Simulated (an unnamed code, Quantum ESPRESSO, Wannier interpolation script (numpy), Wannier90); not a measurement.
# Zr: intrinsic spin Hall effect, part 3 of 3

Aim: the intrinsic spin Hall conductivity of Zr and its change with filling.

Quantum ESPRESSO and Wannier90; PBE, plane waves, spinors with spin–orbit coupling; Wannier interpolation.

So far. Step 9 (Sums over the zone): The model follows the run's bands within 1.5 eV of the Fermi energy to 26 meV r.m.s. and 98 meV at worst, inside the 50 and 400 meV that were set as limits. Step 9 (Sums over the zone): On the meshes from coarse to fine the spin Hall component z:xy at 100 K reads -283, -267 and -271 (hbar/e) S/cm. The last step changes it by about 1 %, so at the Fermi energy the sum has settled for this model.

**10. Spin Hall conductivity by postw90**

Level of this step: PBE plane-wave DFT on spinors with spin-orbit coupling, PseudoDojo norm-conserving fully relativistic potentials; Wannier interpolation, rigid bands, intrinsic parts (Wannier90).

postw90 gives one component by its own formula, as a check of size and sign.

w.win

```
(the same file with)
berry = true
berry_task = shc
shc_method = qiao
berry_kmesh = 15 15 9
shc_alpha = 1
shc_beta = 2
shc_gamma = 3
kubo_adpt_smr = false
kubo_smr_fixed_en_width = 0.1
fermi_energy_min = 13.1636
fermi_energy_max = 15.1636
fermi_energy_step = 0.1
```

Run with:

```
$ OMP_NUM_THREADS=1 mpirun -n 2 postw90.x w > shc.out
```

Output:

```text
[excerpt: banners, tables of k-points and intermediate centres left out]
                                    SYSTEM
                                    ------
                              Lattice Vectors (Ang)
                    a_1     3.232000   0.000000   0.000000
                    a_2    -1.616000   2.798994   0.000000
                    a_3     0.000000   0.000000   5.147000
                   Unit Cell Volume:      46.56156  (Ang^3)
                        Reciprocal-Space Vectors (Ang^-1)
                    b_1     1.944055   1.122401  -0.000000
                    b_2     0.000000   2.244801   0.000000
                    b_3     0.000000  -0.000000   1.220747
 *----------------------------------------------------------------------------*
 |   Site       Fractional Coordinate          Cartesian Coordinate (Ang)     |
 +----------------------------------------------------------------------------+
 | zr   1   0.33333   0.66667   0.25000   |   -0.00000   1.86600   1.28675    |
 | zr   2   0.66667   0.33333   0.75000   |    1.61600   0.93300   3.86025    |
 *----------------------------------------------------------------------------*
 *-------------------------------- POSTW90 -----------------------------------*
 |  Number of Wannier Functions               :                36             |
 |  Number of electrons per state             :                 1             |
 |  Scissor shift applied to conduction bands :             0.000             |
 |  Number of valence bands                   :       not defined             |
 |  Fermi energy     :      21 steps from   13.164 to   15.164 eV             |
 |  Output verbosity (1=low, 5=high)          :                 1             |
 |  Timing Level (1=low, 5=high)              :                 1             |
[... cut ...]
 +----------------------------------------------------------------------------+
 | Completeness relation is fully satisfied [Eq. (B1), PRB 56, 12847 (1997)]  |
 +----------------------------------------------------------------------------+
 |                  b_k Vectors (Ang^-1) and Weights (Ang^2)                  |
 |                  ----------------------------------------                  |
 |            No.         b_k(x)      b_k(y)      b_k(z)        w_b           |
 |            ---        --------------------------------     --------        |
 +----------------------------------------------------------------------------+
 |                           b_k Directions (Ang^-1)                          |
 |                           -----------------------                          |
 |            No.           x           y           z                         |
 |            ---        --------------------------------                     |
 +----------------------------------------------------------------------------+
 Reading restart information from file w.chk :
 written on   at 19:46:50 ... done
 Reading overlaps from w.mmn in get_AA_R
 Reading spin matrices from w.spn in get_SS_R : Created
 Reading spin matrices from w.spn in get_SHC_R : Created
 Reading overlaps from w.mmn in get_SHC_R
 Properties calculated in module  b e r r y
   * Spin Hall Conductivity
     Qiao's SHC (Phys.Rev.B 98.214402)
     Fermi energy scan
 Calculation started
   k-points       wall      diff
 Interpolation grid: 15 15 9
 Using fixed smearing
       fixed smearing width    0.100 eV
 Output data files related to Spin Hall conductivity:
   * w-shc-fermiscan.dat
 All done: postw90 exiting
```

T = 0 K, mesh [15, 15, 9]. Table of spin Hall conductivity, z:xy by shift of the Fermi energy, zero at the Fermi energy typed for the model:

```csv
shift of the Fermi energy (eV),"spin Hall conductivity, z:xy ((hbar/e) S/cm)"
-1.000,60.2
-0.900,-15
-0.800,59.8
-0.700,27.3
-0.600,16.3
-0.500,-14
-0.400,-30.4
-0.300,-64.6
-0.200,-73.1
-0.100,-251
0.000,-136
0.100,-99.4
0.200,331
0.300,38.8
0.400,-15.4
0.500,-104
0.600,-257
0.700,-388
0.800,-283
0.900,-413
1.000,-211
```

The scan is centred on the Fermi energy typed for the model. At zero temperature and on this coarse mesh it is a rough check: at zero shift it gives -136, and the dense sum at 100 K gave -271 for this component. The two also damp close pairs of states differently (0.1 and 0.02 eV), which matters where spin–orbit splittings are that small.

**11. Size in conductance quanta**

The volume an atom is 23.28 Å³, and its cube root, d = 2.86 Å, serves as a length scale. One conductance quantum over that length gives (e²/h)/d = 3.874×10⁻⁵ S / 2.86×10⁻⁸ cm = 1355 S/cm. The computed -271 (ħ/e) × S/cm is -0.20 of that. For a sample with a resistivity of 50 μΩ cm (σ = 2×10⁴ S/cm, a value assumed for the example) the spin Hall angle, θ = (2e/ħ) σ_s/σ, would be 2 × -271/20000 = -2.7 %; authors who leave out the factor 2 quote half of that.

**12. What came out**

| Property | Result |
| --- | --- |
| spin Hall conductivity z:xy (spin:current,field) at 100 K | -271 (hbar/e) S/cm |
| Wannier functions | 36, miss along the path 26 meV r.m.s. near the Fermi energy |

In words: The spin Hall conductivity z:xy is -271 (hbar/e) S/cm. Within ±1.0 eV this spin Hall component is largest in size, about -603, with the Fermi energy shifted by 0.80 eV, and it changes sign in that range; away from zero shift the mesh wasn't checked. Along the transition series the intrinsic spin Hall conductivity tends to be negative up to about seven s and d electrons an atom and positive beyond, following the sign of L·S. This crystal has 4, and its sign follows the trend. Only the intrinsic part is computed; wherever there are carriers, scattering adds side-jump and skew parts of either sign.

[Logs and program files are shortened in this print: banners, set-up blocks, solver, clock and traceback lines can be left out without a mark of their own.]

[Logs are printed without paths, hosts, clocks, repeated set-up lines and the standing remarks that a program may print on its own settings, such as how far it seeks lower states.]

[Hosts, paths, dates, database ids (printed as entryN), source tags and the programs' standing remarks are cut or masked in the printed files.]

[Where a cell is said to come from a database of computed structures, the database is the Materials Project.]

[Lattice constants of own cells that a recipe calls measured were typed without a cited source.]

[This study's Quantum ESPRESSO runs used version 7.5.]
